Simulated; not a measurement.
# Charge state −2 of Ag_Si in SiO2 (P3_121)

How does the lattice of SiO2 (P3_121) respond to Ag_Si at charge −2, and which states lie at the filling edge? The model is a cell of 72 host atoms with 1 Si taken out and 1 Ag put in.

Method: plane-wave PAW DFT, r2SCAN; relaxation and single points of a defect supercell at fixed charge in a uniform background.

## 1. Set-up

The cell holds 72 atoms: 23 Si, 48 O and 1 Ag. Its edges and angles: a = 9.842 Å, b = 9.842 Å, c = 10.833 Å, α = 90.0°, β = 90.0°, γ = 120.0°. It derives from SiO2 (space group P3_121). Nearest the centre at fractional (0.266, 0.266, 0.500): Ag10 at 0.00 Å, O9 at 1.61 Å, O14 at 1.61 Å, O16 at 1.62 Å, O4 at 1.62 Å, Si30 at 3.06 Å, Si38 at 3.06 Å, Si12 at 3.06 Å. The cell carries charge −2.

Structure file:

```xyz
72
Lattice="9.8422 0.0000 0.0000 -4.9211 8.5236 0.0000 0.0000 0.0000 10.8331" Properties=species:S:1:pos:R:3 pbc="T T T"
Si    1.3066    2.2631    0.0000
Si   -1.1539    1.9987    3.6110
Si    2.3079    0.0000    1.8055
O     0.3072    1.7610    4.2497
O     0.7818    3.6474    0.6387
O    -1.0891    3.1152    2.4442
O     1.3715    1.1466    1.1668
O     3.2424    0.6144    2.9723
O     2.7678    2.5008    4.7778
Ag    1.3066    2.2631    5.4165
Si   -1.1539    1.9987    9.0276
Si    2.3079    0.0000    7.2220
O     0.3072    1.7610    9.6663
O     0.7818    3.6474    6.0552
O    -1.0891    3.1152    7.8608
O     1.3715    1.1466    6.5833
O     3.2424    0.6144    8.3889
O     2.7678    2.5008   10.1944
Si   -1.1539    6.5249    0.0000
Si   -3.6145    6.2605    3.6110
Si   -0.1527    4.2618    1.8055
O    -2.1533    6.0228    4.2497
O    -1.6787    7.9092    0.6387
O    -3.5496    7.3770    2.4442
O    -1.0891    5.4084    1.1668
O     0.7818    4.8762    2.9723
O     0.3072    6.7626    4.7778
Si   -1.1539    6.5249    5.4165
Si   -3.6145    6.2605    9.0276
Si   -0.1527    4.2618    7.2220
O    -2.1533    6.0228    9.6663
O    -1.6787    7.9092    6.0552
O    -3.5496    7.3770    7.8608
O    -1.0891    5.4084    6.5833
O     0.7818    4.8762    8.3889
O     0.3072    6.7626   10.1944
Si    6.2277    2.2631    0.0000
Si    3.7672    1.9987    3.6110
Si    7.2290    0.0000    1.8055
O     5.2283    1.7610    4.2497
O     5.7029    3.6474    0.6387
O     3.8320    3.1152    2.4442
O     6.2926    1.1466    1.1668
O     8.1635    0.6144    2.9723
O     7.6889    2.5008    4.7778
Si    6.2277    2.2631    5.4165
Si    3.7672    1.9987    9.0276
Si    7.2290    0.0000    7.2220
O     5.2283    1.7610    9.6663
O     5.7029    3.6474    6.0552
O     3.8320    3.1152    7.8608
O     6.2926    1.1466    6.5833
O     8.1635    0.6144    8.3889
O     7.6889    2.5008   10.1944
Si    3.7672    6.5249    0.0000
Si    1.3066    6.2605    3.6110
Si    4.7684    4.2618    1.8055
O     2.7678    6.0228    4.2497
O     3.2424    7.9092    0.6387
O     1.3715    7.3770    2.4442
O     3.8320    5.4084    1.1668
O     5.7029    4.8762    2.9723
O     5.2283    6.7626    4.7778
Si    3.7672    6.5249    5.4165
Si    1.3066    6.2605    9.0276
Si    4.7684    4.2618    7.2220
O     2.7678    6.0228    9.6663
O     3.2424    7.9092    6.0552
O     1.3715    7.3770    7.8608
O     3.8320    5.4084    6.5833
O     5.7029    4.8762    8.3889
O     5.2283    6.7626   10.1944
```

Known beforehand: the electronic dielectric constant, (2.49, 2.49, 2.52), and the static one, (4.64, 4.64, 4.86), computed on the host (DFPT, PBEsol, on the r2SCAN cell), and a cell off the functional's own equilibrium shifts the ionic part.

The cell's shortest repeat is 9.8 Å.

The total moment is held at 1 μB.

## 2. Geometry, r2SCAN

Each atom starts 0.05 Å or so off its site in a random direction: a symmetric start keeps its symmetry, and would miss off-centre moves and Jahn–Teller distortions. Forces are taken at one point at (¼, ¼, ¼). The cell holds 2 electrons more than the neutral one, with a uniform background that keeps it neutral on the whole. The electron count is odd, so at least one spin is unpaired; this run locks the moment at 1 μB.

Input file qm2_M1.relax/input.yaml:

```yaml
crystal:
  lattice:
    - [4.92110207, 0.0, 0.0]
    - [-2.46055103, 4.2617994, 0.0]
    - [0.0, 0.0, 5.41653476]
  atoms:
    - { symbol: Si, position: [0.53102872, 0.53102872, 0.0] }
    - { symbol: Si, position: [0.0, 0.46897128, 0.66666667] }
    - { symbol: Si, position: [0.46897128, 0.0, 0.33333333] }
    - { symbol: O, position: [0.26903805, 0.413213, 0.78458424] }
    - { symbol: O, position: [0.586787, 0.85582505, 0.11791757] }
    - { symbol: O, position: [0.14417495, 0.73096195, 0.4512509] }
    - { symbol: O, position: [0.413213, 0.26903805, 0.21541576] }
    - { symbol: O, position: [0.73096195, 0.14417495, 0.5487491] }
    - { symbol: O, position: [0.85582505, 0.586787, 0.88208243] }
  supercell: [2, 2, 2]
  defects: [{ substitution: { at: 9, symbol: Ag } }]
total_charge: -2
basis:
  ecutwfc: 500
  xc_grid: 2
hamiltonian:
  xc: r2scan
  pseudopotentials: { kind: paw, paw: { folder: soft_1 } }
kpoints:
  mp_grid: { grid: [1, 1, 1], shift: [0.25, 0.25, 0.25] }
magnetization:
  spin_polarized: true
  initial_magnetization: 1
  spin_locking: { lock_magnetization: hard }
scf:
  occupations: { method: fixed }
  max_iter: 100
output:
  forces: true
  charged_corrections: { epsilon: [2.49, 2.49, 2.52], static_epsilon: [4.64, 4.64, 4.86] }
relax:
  f_tol: 0.02
  max_steps: 80
  random_displacement: { amplitude: 0.05, seed: 4177 }
checkpoint:
  write: "../qm2_M1.relax.run"
  compress: false
  write_wavefunctions: true
  write_every: 100000
```

Started as:

```
> dft run input.yaml --threads 4 --pin off --max-ram 15073MiB --backend cpu --events-out ev --progress --plain --runs-dir out
```

Numbers of over 12 decimals in the logs are rounded to 6 here.

The log of the run:

```text
[... repeated set-up lines and file paths are left out, and long positions are rounded to six places ...]
Warning: This run holds its total moment fixed (magnetization.spin_locking.lock_magnetization: hard) and mixes its density by anderson or broyden (scf.mixing.algorithm, typed or taken by auto). [...]
Engine: dft, x86_64-unknown-linux-gnu
Pseudopotentials: kind: paw
Pseudopotential: Si, paw, valence charge 4, recommended cutoff 500 eV (meta_gga), soft_1/Si.paw
Pseudopotential: O, paw, valence charge 6, recommended cutoff 500 eV (meta_gga), soft_1/O.paw
Pseudopotential: Ag, paw, valence charge 19, recommended cutoff 500 eV (meta_gga), soft_1/Ag.paw
Functional definition: r2SCAN
  parameter k0 = 0.174
  parameter k1 = 0.065
  parameter a1 = 4.9479
  exchange = r2scan_x(k0 = k0, k1 = k1, a1 = a1)
  correlation = r2scan_c
Crystal: 72 atoms, lattice volume = 908.797 Å³
Basis set: ecut = 500 eV, 23025 PW (Γ), exchange–correlation on 144×144×160 points (8 copies of the dense FFT grid, shifted against one another)
Bands: 273, of which v1, the nominal top of the filled ones, is band 201 counted from 1 (200 counted from 0)
Symmetry: 1 space group operations
k-points: 1
Non-local potential: Si, projectors of the file, l = 0: 2, l = 1: 2, l = 2: 1
Non-local potential: O, projectors of the file, l = 0: 2, l = 1: 2, l = 2: 1
Non-local potential: Ag, projectors of the file, l = 0: 3, l = 1: 2, l = 2: 2, l = 3: 1
PAW form: soft (Blöchl's): semilocal exchange-correlation on the pseudo side does not see the compensation charge
PAW frozen core: Si, regenerated for the run's functional (the file was generated under x = pbe(κ = 0.804, μ = 0.219515), c = pbe(β = 0.066725))
PAW frozen core: O, regenerated for the run's functional (the file was generated under x = pbe(κ = 0.804, μ = 0.219515), c = pbe(β = 0.066725))
PAW frozen core: Ag, regenerated for the run's functional (the file was generated under x = pbe(κ = 0.804, μ = 0.219515), c = pbe(β = 0.066725))
PAW one-centre angular grid: Si, 302 points (default); XC on 160 Gauss nodes
PAW one-centre angular grid: O, 302 points (default); XC on 160 Gauss nodes
PAW one-centre angular grid: Ag, 590 points (default); XC on 160 Gauss nodes
Initial density: superposition of atomic densities (chi_scale 0.1, normalization cell, long waves kept (reshape's long-wave potential 0.51 eV rms))
Starting moments: Σ|m| = 1 μB on 72 of 72 sites
Initial wavefunctions: pseudopotential atomic-orbital guess
Functional: x = r2scan, c = r2scan; τ floored in thin density (d = 2e-4 eV/Å³)
SCF iter   1: F=—  HF=-49675.024485 eV  |F-HF|=—  |Δ(HF+E_count)|=         —  Δρ=6.34e-2 (↑6.34e-2 ↓6.12e-2)  dr2=1.45e2  dr2_τ=4.05e0  dr2_m=3.40e-1  M=1.000 μB ∫|m|=1.055 μB  β_m=1.20  ethr=3.10e-3  ⟨swp⟩=5.0  Hψ=1780  notcnv=0  defer=140
preconditioner: auto → Resta (q_TF=auto, 2.381 Å⁻¹)  ε∞=2.7  [insulator: Δε(μ)=0.404 eV  Ē_g=18.994 eV  n_scr=212 (ndim 8)  ℏωp=24.4 eV  f_vac=0.007  ε∞_Penn≈2.7]
spin=Collinear: Resta preconditioning applied to the charge; magnetization (m = ρ↑ − ρ↓) channel mixes plain (no charge-response kernel on spin).
SCF iter   2: F=—  HF=-49647.927462 eV  |F-HF|=—  |Δ(HF+E_count)|=    2.71e1  Δρ=3.14e-2 (↑3.07e-2 ↓3.14e-2)  dr2=3.96e1  dr2_τ=3.82e-1  dr2_m=1.29e-2  M=1.000 μB ∫|m|=1.149 μB  β_m=1.20  ethr=3.10e-3  ⟨swp⟩=3.5  Hψ=982  notcnv=0  defer=139  κ⁻¹=1.0e0(r=1)
SCF iter   3: F=—  HF=-49644.677078 eV  |F-HF|=—  |Δ(HF+E_count)|=    3.25e0  Δρ=1.67e-2 (↑1.63e-2 ↓1.67e-2)  dr2=5.43e0  dr2_τ=9.25e-2  dr2_m=5.56e-3  M=1.000 μB ∫|m|=1.133 μB  β_m=1.20  ethr=3.10e-3  ⟨swp⟩=3.0  Hψ=942  notcnv=0  defer=139  κ⁻¹=5.7e-2(r=2)
SCF iter   4: F=—  HF=-49645.020987 eV  |F-HF|=—  |Δ(HF+E_count)|=   3.44e-1  Δρ=1.02e-2 (↑1.02e-2 ↓1.02e-2)  dr2=2.05e0  dr2_τ=3.86e-2  dr2_m=1.31e-3  M=1.000 μB ∫|m|=1.096 μB  β_m=1.20  ethr=1.36e-3  ⟨swp⟩=2.0  Hψ=570  notcnv=0  defer=140  κ⁻¹=1.1e-2(r=3)
SCF iter   5: F=—  HF=-49645.271013 eV  |F-HF|=—  |Δ(HF+E_count)|=   2.50e-1  Δρ=2.12e-3 (↑2.12e-3 ↓1.99e-3)  dr2=9.42e-2  dr2_τ=2.22e-3  dr2_m=1.36e-3  M=1.000 μB ∫|m|=1.104 μB  β_m=1.20  ethr=5.12e-4  ⟨swp⟩=3.0  Hψ=972  notcnv=0  defer=141  κ⁻¹=1.1e-3(r=4)
SCF iter   6: F=—  HF=-49645.296093 eV  |F-HF|=—  |Δ(HF+E_count)|=   2.51e-2  Δρ=1.07e-3 (↑1.04e-3 ↓1.07e-3)  dr2=3.04e-2  dr2_τ=6.27e-4  dr2_m=2.00e-4  M=1.000 μB ∫|m|=1.100 μB  β_m=1.20  ethr=2.35e-5  ⟨swp⟩=3.0  Hψ=815  notcnv=0  defer=141  κ⁻¹=1.9e-4(r=5)
SCF iter   7: F=—  HF=-49645.308235 eV  |F-HF|=—  |Δ(HF+E_count)|=   1.21e-2  Δρ=5.13e-4 (↑4.99e-4 ↓5.13e-4)  dr2=6.62e-3  dr2_τ=1.14e-4  dr2_m=3.55e-5  M=1.000 μB ∫|m|=1.099 μB  β_m=1.20  ethr=7.57e-6  ⟨swp⟩=3.0  Hψ=819  notcnv=0  defer=141  κ⁻¹=3.0e-5(r=6)
SCF iter   8: F=—  HF=-49645.312696 eV  |F-HF|=—  |Δ(HF+E_count)|=   4.46e-3  Δρ=2.28e-4 (↑2.28e-4 ↓1.95e-4)  dr2=1.47e-3  dr2_τ=2.16e-5  dr2_m=4.98e-5  M=1.000 μB ∫|m|=1.098 μB  β_m=1.20  ethr=1.65e-6  ⟨swp⟩=2.0  Hψ=950  notcnv=0  defer=141  κ⁻¹=7.6e-6(r=7)
SCF iter   9: F=—  HF=-49645.313158 eV  |F-HF|=—  |Δ(HF+E_count)|=   4.62e-4  Δρ=1.35e-4 (↑1.35e-4 ↓1.32e-4)  dr2=3.84e-4  dr2_τ=8.24e-6  dr2_m=1.13e-5  M=1.000 μB ∫|m|=1.098 μB  β_m=1.20  ethr=3.66e-7  ⟨swp⟩=2.0  Hψ=813  notcnv=0  defer=141  κ⁻¹=5.2e-6(r=8)
SCF iter  10: F=—  HF=-49645.313436 eV  |F-HF|=—  |Δ(HF+E_count)|=   2.78e-4  Δρ=7.31e-5 (↑6.85e-5 ↓7.31e-5)  dr2=1.37e-4  dr2_τ=1.71e-6  dr2_m=7.54e-7  M=1.000 μB ∫|m|=1.098 μB  β_m=1.20  ethr=9.58e-8  ⟨swp⟩=2.0  Hψ=813  notcnv=0  defer=141  κ⁻¹=1.5e-6(r=8)
SCF iter  11: F=—  HF=-49645.313487 eV  |F-HF|=—  |Δ(HF+E_count)|=   5.12e-5  Δρ=3.65e-5 (↑3.65e-5 ↓2.72e-5)  dr2=2.07e-5  dr2_τ=5.03e-7  dr2_m=1.28e-6  M=1.000 μB ∫|m|=1.098 μB  β_m=1.20  ethr=3.43e-8  ⟨swp⟩=2.0  Hψ=811  notcnv=0  defer=141  κ⁻¹=6.8e-6(r=8)
SCF iter  12: F=—  HF=-49645.313509 eV  |F-HF|=—  |Δ(HF+E_count)|=   2.18e-5  Δρ=1.79e-5 (↑1.14e-5 ↓1.79e-5)  dr2=4.19e-6  dr2_τ=1.17e-7  dr2_m=4.01e-7  M=1.000 μB ∫|m|=1.098 μB  β_m=1.20  ethr=2.49e-9  ⟨swp⟩=4.5  Hψ=1579  notcnv=0  κ⁻¹=1.3e-6(r=8)
SCF iter  13: F=-49645.313512 eV  HF=-49645.313511 eV  |F-HF|=7.91e-7  |Δ(HF+E_count)|=   2.39e-6  Δρ=8.57e-6 (↑7.41e-6 ↓8.57e-6)  dr2=1.35e-6  dr2_τ=3.01e-8  dr2_m=1.77e-8  M=1.000 μB ∫|m|=1.098 μB  ethr=1.05e-9  ⟨swp⟩=4.0  Hψ=1467  notcnv=0
SCF 1 converged in 13 iterations: F = -49645.313512 eV  dr2 = 1.35e-6
  greatest PAW one-centre occupation: 1.003 electrons in one spin orbital (limit 2), on the Ag atom at site 9 (counted from 0), in its partial waves of l = 0
[...]
relax step   8: F+E_penalty+E_count = -49666.00254851 eV  Δ(F+E_penalty+E_count) = -9.809e-2 eV  max|allowed force component| = 3.320e-1 eV/Å  Δτ_max = 0.2000 Å  (8 SCF iters, dr2 threshold 1.00e-4 eV, accepted)
relax step   9: F+E_penalty+E_count = -49666.08283975 eV  Δ(F+E_penalty+E_count) = -8.029e-2 eV  max|allowed force component| = 1.516e-1 eV/Å  Δτ_max = 0.0599 Å  (7 SCF iters, dr2 threshold 4.37e-5 eV, accepted)
relax step  10: F+E_penalty+E_count = -49666.08577154 eV  Δ(F+E_penalty+E_count) = -2.932e-3 eV  max|allowed force component| = 7.741e-2 eV/Å  Δτ_max = 0.0309 Å  (7 SCF iters, dr2 threshold 4.79e-6 eV, accepted)
relax step  11: F+E_penalty+E_count = -49666.08810981 eV  Δ(F+E_penalty+E_count) = -2.338e-3 eV  max|allowed force component| = 1.544e-2 eV/Å  Δτ_max = 0.0204 Å  (7 SCF iters, dr2 threshold 1.25e-6 eV, accepted)
iter 1 solved again at ethr=1.37e-10 eV; its pass at ethr=3.10e-3 eV (dr2=5.50e-7 eV) is discarded
SCF iter   1: F=—  HF=-49666.088109 eV  |F-HF|=—  |Δ(HF+E_count)|=         —  Δρ=4.99e-6 (↑4.99e-6 ↓4.76e-6)  dr2=5.50e-7  dr2_τ=1.40e-8  dr2_m=3.67e-9  M=1.000 μB ∫|m|=1.102 μB  β_m=1.20  ethr=1.37e-10  ⟨swp⟩=1.0  Hψ=1242  notcnv=0  defer=136
SCF iter   2: F=—  HF=-49666.088110 eV  |F-HF|=—  |Δ(HF+E_count)|=   2.83e-7  Δρ=3.57e-6 (↑3.57e-6 ↓3.57e-6)  dr2=3.23e-7  dr2_τ=6.81e-9  dr2_m=3.48e-10  M=1.000 μB ∫|m|=1.102 μB  β_m=1.20  ethr=1.37e-10  ⟨swp⟩=1.0  Hψ=410  notcnv=0  defer=136  κ⁻¹=1.0e0(r=1)
SCF iter   3: F=-49666.088110 eV  HF=-49666.088110 eV  |F-HF|=3.78e-8  |Δ(HF+E_count)|=   3.75e-7  Δρ=1.14e-6 (↑1.14e-6 ↓1.12e-6)  dr2=4.72e-8  dr2_τ=6.79e-10  dr2_m=6.37e-10  M=1.000 μB ∫|m|=1.102 μB  ethr=2.49e-11  ⟨swp⟩=2.0  Hψ=1657  notcnv=0
SCF 12 converged in 3 iterations: F = -49666.088110 eV  dr2 = 4.72e-8
relax step  12: F+E_penalty+E_count = -49666.08810993 eV  Δ(F+E_penalty+E_count) = -1.138e-7 eV  max|allowed force component| = 1.544e-2 eV/Å  Δτ_max = 0.0000 Å  (3 SCF iters, accepted)
NSCF: frozen V_eff on 1 k-points
the band table was solved once a step of the walk had ended and its energy, with any forces and stress, was formed, with the checks that follow a solve (2938 applications of the Hamiltonian). They found nothing against the state; [...]
iter 1 solved again at ethr=1.18e-11 eV; its pass at ethr=3.10e-3 eV (dr2=4.72e-8 eV) is discarded
SCF iter   1: F=—  HF=-49666.088110 eV  |F-HF|=—  |Δ(HF+E_count)|=         —  Δρ=1.14e-6 (↑1.14e-6 ↓1.12e-6)  dr2=4.73e-8  dr2_τ=6.79e-10  dr2_m=6.36e-10  M=1.000 μB ∫|m|=1.102 μB  β_m=1.20  ethr=1.18e-11  ⟨swp⟩=1.0  Hψ=1516  notcnv=0
SCF iter   2: F=-49666.088110 eV  HF=-49666.088110 eV  |F-HF|=2.50e-8  |Δ(HF+E_count)|=   1.84e-8  Δρ=8.03e-7 (↑8.03e-7 ↓7.94e-7)  dr2=2.73e-8  dr2_τ=2.69e-10  dr2_m=5.02e-11  M=1.000 μB ∫|m|=1.102 μB  ethr=1.18e-11  ⟨swp⟩=3.0  Hψ=974  notcnv=0
SCF 13 converged in 2 iterations: F = -49666.088110 eV  dr2 = 2.73e-8
NSCF: frozen V_eff on 1 k-points
the band table was solved once a step of the walk had ended and its energy, with any forces and stress, was formed, with the checks that follow a solve (1893 applications of the Hamiltonian). They found nothing against the state; [...]
SCF converged after 2 iterations
Stability not checked: this state was not tested for a lower state beside it, because the mixer in use, unlike msr1, does not test its closes by its own steps (another_mixer; see scf.mixing.algorithm and scf.lower_state_search)
Magnetization: 1.0000 μB (201.0000 up, 200.0000 down)
Absolute magnetization: 1.0994 μB (∫|ρ↑−ρ↓|, with the PAW one-centre terms)
Spin contamination: 0.0018 ħ² per cell (⟨S²⟩ above its minimum at these occupations)
Per-site moments (μB) at R_I (Å): [(-7.367874100207552e-7, 0.663515), (0.000568766, 0.644075), (-2.682511473650136e-5, 0.662747), [... 69 left out ...]
Free energy (F): -49666.088110 eV
Harris-Foulkes:  -49666.088110 eV  (|F-HF|=2.50e-8)
Internal energy: -49666.088110 eV  (E = F + TS)
E sigma→0 (E₀):  -49666.088110 eV
Fermi energy:    4.723102 (↑ 4.723102, ↓ 4.583780) eV
--- Per-component energies (eV) ---
  E_band       = -2283.760714
  E_kinetic    = 9843.765014
  E_local      = -27124.043233  (includes V_loc(G=0)·N_el)
  E_nonlocal   = 3010.929853
  E_hartree    = 10391.537052
  E_xc         = -4835.958233
  E_vxc        = -6416.005119  (∫ρ·V_xc dr)
  E_paw        = -23861.894618  (= ΣΔE_a)
  E_vpaw       = -2785.029713  (= ΣTr[D̂ρ^β])
  E_aug_tail   = 0.013691  (compensation charges beyond the density's cutoff)
  E_vtau       = 403.536973  (kinetic-family band-sum trace: ∫τ·v_τ [+ j·A + Jᵃ·Aᵃ] dr)
  E_ewald      = -17086.637195
  E_core_change = -3.800441  (= ΣΔE_core)
  E_smearing   = -0.000000  (= −TS)
  E_closure    = -0.000000  (closes the sum)
  E_deformation_potential = -23.988539  (in the stress; not in F)
  Σ components = -49666.088110   (vs F -49666.088110, Δ=0.00e0)
--- Forces (eV/Å), atoms counted from 1 ---
  atom   1  Si    -0.00156326    -0.00254766     0.00280248
  atom   2  Si     0.00961156     0.00106034     0.01210829
  [... 1 atom left out ...]
  atom   4  O     -0.00147298     0.00259355    -0.00005157
  [... 4 atoms left out ...]
  atom   9  O      0.00071697     0.00176954     0.00205915
  atom  10  Ag    -0.00232327    -0.00688104    -0.00380063
  [... 1 atom left out ...]
  atom  12  Si    -0.01057831     0.00844540    -0.00361488
  [... 1 atom left out ...]
  atom  14  O      0.00046724     0.00389726    -0.00257591
  [... 1 atom left out ...]
  atom  16  O      0.00678203    -0.00324216     0.00258365
  [... 13 atoms left out ...]
  atom  30  Si    -0.00128121    -0.00338444     0.00001091
  [... 1 atom left out ...]
  atom  32  O      0.00775650     0.00206755     0.00341975
  [... 5 atoms left out ...]
  atom  38  Si     0.00373455    -0.00076844    -0.00030247
  [... 34 atoms left out ...]
  max |Σ_I F_I| component: 7.68e-4 eV/Å
--- Charged-cell corrections in eV (Makov–Payne, q = -2.000 e, ε = [4.640, 4.640, 4.860]) ---
  F (periodic)     = -49666.088110  (uncorrected; the corrections below are reported, never added to it)
  E_corr1          = +1.791898  (monopole, q²α_M/2ε̄L, of the cell on which ε is isotropic)
  F Makov-Payne    = -49664.296212  (F + E_corr1; no measured alignment; for a localised charge, not one spread in a band: unchecked)
  no potential alignment in this run, which stands beside a crystal: run the host's input off dft write-host-input, and read the two finished runs by dft place-levels (neither reads a slab, a wire or a sheet, whose cell leaves a vacuum)
--- Band table (eV) ---
  k-point 0 ↑: bands = ["-88.4827", "-51.6318", "-50.8663", "-50.7673", [... 265 left out ...] "15.0908", "15.1456", "15.1866", "15.2331"]
  k-point 0 ↓: bands = ["-87.9048", "-50.5735", "-50.4852", "-50.4558", [... 265 left out ...] "15.0982", "15.1540", "15.1977", "15.2426"]
--- Relaxed structure (12 steps of the walk, 12 accepted, 0 SCFs on fresh bases) ---
  F+E_penalty+E_count = -49666.08810993 eV   max|allowed force component| = 1.544e-2 eV/Å
  atoms:
    - { symbol: Si, position: [0.273313, 0.273394, 0.000871] }
    - { symbol: Si, position: [0.022109, 0.221752, 0.327144] }
    [... 1 atom left out ...]
    - { symbol: O, position: [0.166703, 0.199970, 0.350058] }
    [... 4 atoms left out ...]
    - { symbol: O, position: [0.488176, 0.261127, 0.470953] }
    - { symbol: Ag, position: [0.336656, 0.336973, 0.500758] }
    [... 1 atom left out ...]
    - { symbol: Si, position: [0.221536, 0.022413, 0.674256] }
    [... 1 atom left out ...]
    - { symbol: O, position: [0.260803, 0.488495, 0.530497] }
    [... 1 atom left out ...]
    - { symbol: O, position: [0.199662, 0.166966, 0.651411] }
    [... 13 atoms left out ...]
    - { symbol: Si, position: [0.221900, 0.525147, 0.662450] }
    [... 1 atom left out ...]
    - { symbol: O, position: [0.265748, 0.949308, 0.554458] }
    [... 5 atoms left out ...]
    - { symbol: Si, position: [0.524825, 0.222016, 0.339068] }
    [... 34 atoms left out ...]
```

The job ended after 9.9 min (4 threads of Intel Xeon Platinum 8259CL at 2.50GHz (Skylake/Cascade Lake), shared host; peak memory 3.8 GiB).

The steps of the relaxation:

| step | energy less that of the first step (eV) | largest force component (eV/Å) |
| --- | --- | --- |
| 1 | 0.0000 | 23.1512 |
| 2 | -12.5738 | 9.1344 |
| 3 | -17.7465 | 2.1818 |
| 4 | -19.4766 | 0.9536 |
| 5 | -20.1003 | 0.6185 |
| 6 | -20.4416 | 0.5598 |
| 7 | -20.5909 | 0.5273 |
| 8 | -20.6890 | 0.3320 |
| 9 | -20.7693 | 0.1516 |
| 10 | -20.7723 | 0.0774 |
| 11 | -20.7746 | 0.0154 |
| 12 | -20.7746 | 0.0154 |

The atoms that moved most (Å, from the sites as typed, ahead of the random displacement, the mean shift of all atoms taken out):

| atom | dx | dy | dz | length |
| --- | --- | --- | --- | --- |
| O14 | -0.620 | 0.513 | -0.316 | 0.864 |
| O9 | 0.751 | -0.279 | 0.316 | 0.861 |
| Ag10 | 0.348 | 0.606 | 0.000 | 0.698 |
| O16 | -0.229 | 0.273 | 0.465 | 0.586 |
| O4 | 0.349 | -0.060 | -0.466 | 0.585 |
| O34 | -0.263 | 0.375 | 0.307 | 0.551 |
| O40 | 0.454 | -0.040 | -0.305 | 0.549 |
| O32 | -0.378 | 0.179 | -0.057 | 0.422 |

The largest force component ends at 0.0154 eV/Å, within the tolerance of 0.02 eV/Å. The energy fell by 20.77 eV, counted from the randomly displaced start.

Neighbours of Ag10 at the end:

| atom | distance (Å) |
| --- | --- |
| O14 | 2.000 |
| O9 | 2.000 |
| O16 | 2.242 |
| O4 | 2.242 |
| Si30 | 3.141 |
| Si38 | 3.142 |
| Si12 | 3.301 |
| Si2 | 3.301 |

(Part 1 of 2 ends here.)

[Logs are printed without paths, hosts, clocks, repeated set-up lines and the standing remarks that a program may print on its own settings, such as how far it seeks lower states.]

[Hosts, paths, dates, database ids (printed as entryN), source tags and the programs' standing remarks are cut or masked in the printed files.]

[A defect's name tells the site on which it was built; relaxed atoms can leave that site.]

[For some hosts the program warned that the k-mesh of the response run may be too coarse for force constants and the static dielectric constant; such warnings are not shown here.]
